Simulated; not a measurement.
**EuCo2P2: parallel and opposed starts**

Does EuCo2P2 prefer parallel or opposed moments?

Program: an electronic-structure code. Level of theory: LDA with U = 3.6 eV on Eu f; plane-wave spin-polarised DFT, collinear, default PAW files, self-consistent single point. Results are calculated unless marked as measured.

The experiments to compare with:

“NMR studies of the incommensurate helical antiferromagnet EuCo2P2 : determination of the antiferromagnetic propagation vector” (2017, arxiv:1706.06886) quotes from earlier work for EuCo2P2, ThCr2Si2-type body-centred tetragonal (earlier neutron study, 15 K): moment (ordered Eu moment) 6.9 μB [Literature neutron value at 15 K, not the zero-temperature limit].

Report form: the programs' logs are mostly left out.

In doubt: couplings from runs with rigid moments are approximate, which bears on exchange couplings and what follows from them.

**1. The structure**

The structure is tetragonal, space group I4/mmm (No. 139). Conventional cell: a = 3.782 Å, b = 3.782 Å, c = 10.870 Å, α = 90.00°, β = 90.00°, γ = 90.00°. Nearest to Eu lie 8 P at 3.12 Å and 8 Co at 3.31 Å. Co has 4 P at 2.19 Å and 4 Co at 2.67 Å and 4 Eu at 3.31 Å nearest. Nearest to P lie 4 Co at 2.19 Å and 4 Eu at 3.12 Å. Farther neighbours are not listed.

Coordinates:

```cif
data_structure
_symmetry_space_group_name_H-M 'P 1'
_symmetry_Int_Tables_number 1
_cell_length_a 6.0571
_cell_length_b 6.0571
_cell_length_c 6.0571
_cell_angle_alpha 143.622
_cell_angle_beta 143.622
_cell_angle_gamma 52.393
_cell_volume 77.72
loop_
_atom_site_label
_atom_site_type_symbol
_atom_site_fract_x
_atom_site_fract_y
_atom_site_fract_z
_atom_site_occupancy
Eu1 Eu 0.00000 0.00000 0.00000 1
Co2 Co 0.75000 0.25000 0.50000 1
Co3 Co 0.25000 0.75000 0.50000 1
P4 P 0.64790 0.64790 0.00000 1
P5 P 0.35210 0.35210 0.00000 1
```

**2. Run 1 (ferro +++)**

The first start has every moment pointing the same way.

Input file input.yaml:

```yaml
crystal:
  lattice:
    - [-1.8907567861, 1.8907567861, 5.4349555715]
    - [1.8907567861, -1.8907567861, 5.4349555715]
    - [1.8907567861, 1.8907567861, -5.4349555715]
  atoms:
    - { symbol: Eu, position: [0.0, 0.0, 0.0], spin: 7.0 }
    - { symbol: Co, position: [0.75, 0.25, 0.5], spin: 2.0 }
    - { symbol: Co, position: [0.25, 0.75, 0.5], spin: 2.0 }
    - { symbol: P, position: [0.64789882, 0.64789882, 0.0] }
    - { symbol: P, position: [0.35210118, 0.35210118, 0.0] }
magnetization:
  spin_polarized: true
kpoints:
  mp_grid: { grid: [14, 14, 14] }
hamiltonian:
  xc: lda
  hubbard:
    sites: [{ species: Eu, l: f, u_eff: 3.6 }]
    projectors: ortho-atomic
scf:
  occupations: { method: fermi_dirac, width: 0.15 }
checkpoint:
  write: ground.run
  compress: false
  write_wavefunctions: false
  write_every: 100000
```

Launch:

```
dft run input.yaml --threads 4 --pin off --max-ram 8192MiB --backend cpu --events-out ev --progress --plain --runs-dir out
```

Run time: 77 s. Hardware: 4 threads of Arm Neoverse V2, shared host; peak memory 1.6 GiB.

Site moment by atom:

```tsv
atom	site moment (μB)
Eu1	6.81
Co2	0.10
Co3	0.10
P4	-0.02
P5	-0.02
```

The run ends ferromagnetic, with moments up to 6.81 μB; some typed moments fell under 0.15 μB.

**3. Start 2: ferri ++−**

Opposed moments come next; the k mesh has the same density, so that energies compare.

input.yaml: that of step 2 with these lines changed.

```diff
@@ -8,3 +8,3 @@
     - { symbol: Co, position: [0.75, 0.25, 0.5], spin: 2.0 }
-    - { symbol: Co, position: [0.25, 0.75, 0.5], spin: 2.0 }
+    - { symbol: Co, position: [0.25, 0.75, 0.5], spin: -2.0 }
     - { symbol: P, position: [0.64789882, 0.64789882, 0.0] }
```

Wall time 2.1 min (4 threads); peak memory 1.8 GiB; 8 min of CPU time.

Site moment by atom:

```tsv
atom	site moment (μB)
Eu1	6.81
Co2	0.10
Co3	0.10
P4	-0.02
P5	-0.02
```

The run ends ferromagnetic, with moments up to 6.81 μB; some typed moments fell under 0.15 μB.

**4. Start 3: antiferro q=(1/2,1/2,1/2) +−+−−+**

Wavevectors q are in fractions of the reciprocal vectors of the first cell as typed.

The cell is doubled to 10 atoms to hold this order.

input.yaml, the sections that differ from step 3:

```yaml
crystal:
  lattice:
    - [-3.7815135722, 3.7815135722, 10.869911143]
    - [0.0, 0.0, 10.869911143]
    - [0.0, 3.7815135722, 0.0]
  atoms:
    - { symbol: Eu, position: [0.0, 0.0, 0.0], spin: 7.0 }
    - { symbol: Eu, position: [0.5, 0.0, 0.0], spin: -7.0 }
    - { symbol: Co, position: [0.0, 0.25, 0.5], spin: 2.0 }
    - { symbol: Co, position: [0.5, 0.25, 0.5], spin: -2.0 }
    - { symbol: Co, position: [0.5, 0.75, 0.5], spin: -2.0 }
    - { symbol: Co, position: [0.0, 0.75, 0.5], spin: 2.0 }
    - { symbol: P, position: [0.0, 0.64789882, 0.0] }
    - { symbol: P, position: [0.5, 0.64789882, 0.0] }
    - { symbol: P, position: [0.0, 0.35210118, 0.0] }
    - { symbol: P, position: [0.5, 0.35210118, 0.0] }
kpoints:
  mp_grid: { grid: [7, 14, 14] }
# magnetization, hamiltonian, scf, checkpoint: as in step 3
```

Wall time 5 min (4 threads); peak memory 4.9 GiB.

Residual by cycle:

cycle, log10 residual and a bar from the least value:
```
        1        1.4 ##############################
        2        0.6 #########################
        3        0.9 ###########################
        5        0.1 ######################
        6       -0.3 ###################
        7        0.1 ######################
        8       -1.3 #############
        9       -1.9 ##########
       10       -2.6 #####
       12       -2.1 #########
       13       -2.8 ####
       14       -3.5
```

The run was cut off at its time limit.

After 14 cycles the residual stands at 3.2e-4.

**5. Order 4, typed as antiferro q=(0,1/2,0) +−+−+−**

This order needs a doubled cell of 10 atoms.

input.yaml, the sections that differ from step 4:

```yaml
crystal:
  lattice:
    - [-1.8907567861, 1.8907567861, 5.4349555715]
    - [3.7815135722, -3.7815135722, 10.869911143]
    - [1.8907567861, 1.8907567861, -5.4349555715]
  atoms:
    - { symbol: Eu, position: [0.0, 0.0, 0.0], spin: 7.0 }
    - { symbol: Eu, position: [0.0, 0.5, 0.0], spin: -7.0 }
    - { symbol: Co, position: [0.75, 0.125, 0.5], spin: 2.0 }
    - { symbol: Co, position: [0.75, 0.625, 0.5], spin: -2.0 }
    - { symbol: Co, position: [0.25, 0.375, 0.5], spin: 2.0 }
    - { symbol: Co, position: [0.25, 0.875, 0.5], spin: -2.0 }
    - { symbol: P, position: [0.64789882, 0.32394941, 0.0] }
    - { symbol: P, position: [0.64789882, 0.82394941, 0.0] }
    - { symbol: P, position: [0.35210118, 0.17605059, 0.0] }
    - { symbol: P, position: [0.35210118, 0.67605059, 0.0] }
kpoints:
  mp_grid: { grid: [14, 7, 14] }
# magnetization, hamiltonian, scf, checkpoint: as in step 4
```

Wall time 5 min (4 threads); peak memory 5.9 GiB.

Residual by cycle:

cycle, log10 residual and a bar:
```
        1        1.4 ##############################
        2        0.6 ###########
        3        0.7 ###############
        4        0.1 
        5        1.0 ######################
```

The run was cut off at its time limit.

After 5 cycles the residual stands at 11.

**6. Order 5, typed as antiferro q=(0,1/2,0) +−−++−**

This order needs a doubled cell of 10 atoms.

input.yaml: that of step 5 with these lines changed.

```diff
@@ -8,4 +8,4 @@
     - { symbol: Eu, position: [0.0, 0.5, 0.0], spin: -7.0 }
-    - { symbol: Co, position: [0.75, 0.125, 0.5], spin: 2.0 }
-    - { symbol: Co, position: [0.75, 0.625, 0.5], spin: -2.0 }
+    - { symbol: Co, position: [0.75, 0.125, 0.5], spin: -2.0 }
+    - { symbol: Co, position: [0.75, 0.625, 0.5], spin: 2.0 }
     - { symbol: Co, position: [0.25, 0.375, 0.5], spin: 2.0 }
```

Run time: 5 min. Hardware: 4 threads; peak memory 6.1 GiB.

Residual by cycle:

cycle, log10 residual and a bar from the least value:
```
        1        1.4 ##############################
        2        0.9 #####################
        3        0.7 #################
        4        1.3 #############################
        5        0.1 ######
        6       -0.2 
        7        0.0 ###
        8        0.0 ####
        9       -0.2
```

The run was cut off at its time limit.

After 9 cycles the residual stands at 0.62.

**7. Energies of the orders**

Lowest of the starts tried; no proof of the ground state; magnetic atoms are those with over 0.25 μB in the lowest state with moments; «order kept» is no where a typed moment turned over or fell under 0.15 μB. Ranking, by row:

```tsv
typed order	final state	order kept	energy over the lowest (meV an atom)	energy (meV a magnetic atom)	largest moment (μB)	net moment (μB a cell)	atoms
ferri ++-	ferromagnetic	no	0	0	6.81	7.195	5
ferro +++	ferromagnetic	no	0	0	6.81	7.195	5
```

**8. Summary of results**

- lowest of the finished runs: ferromagnetic (typed ferri ++−)
- largest site moment in that state: 6.81 μB
- net moment a cell in that state: 7.2 μB

What this shows: Of the runs that finished, the ferromagnetic state from the start «ferri ++−» lies lowest, with moments up to 6.81 μB. A coupling run on the lowest state with moments reads a negative rotation (-3.4 meV a cell at q = (-0.50, -0.50, -0.50) of its cell, a point of a coarse mesh), so another order, collinear or not, may lie lower; for orders in the ranking the self-consistent energies outweigh this reading. Not in the ranking, since the run did not finish: «antiferro q=(1/2,1/2,1/2) +−+−−+», «antiferro q=(0,1/2,0) +−+−+−» and «antiferro q=(0,1/2,0) +−−++−». When it was cut, «antiferro q=(1/2,1/2,1/2) +−+−−+» had a Harris–Foulkes energy 0.49 meV an atom below the lowest ranked state, so the ranking may miss the ground state.

Caveats: Only free energies at a smearing of 0.15 eV are compared; with states at the Fermi level the differences shift at zero width. Only 1 distinct end states were reached, which is no proof of the ground state: further patterns and wavevectors are not in the ranking. Computed site moments are spin alone, inside a sphere; measured ones hold the orbital part as well. The cell is a computed entry of a database, at its computed volume; whether it is the phase that this substance takes at low temperature was not checked, so the results belong to this structure alone. The 4f shell is half filled, so it carries no orbital moment to first order.

Calculation against experiment:

| quantity | measured | LDA with U = 3.6 eV on Eu f |
| --- | --- | --- |
| moment (Eu) (μB) | 6.9 | 6.81 (-1.3 %) |

Measured values from arxiv:1706.06886 (2017).

How well it matches: The moment is off by -1.3 %. No cell relaxation is part of this session.

[Logs and program files are shortened in this print: banners, set-up blocks, solver, clock and traceback lines can be left out without a mark of their own.]

[Logs are printed without paths, hosts, clocks, repeated set-up lines and the standing remarks that a program may print on its own settings, such as how far it seeks lower states.]

[Hosts, paths, dates, database ids (printed as entryN), source tags and the programs' standing remarks are cut or masked in the printed files.]

[Where a cell is said to come from a database of computed structures, the database is the Materials Project.]
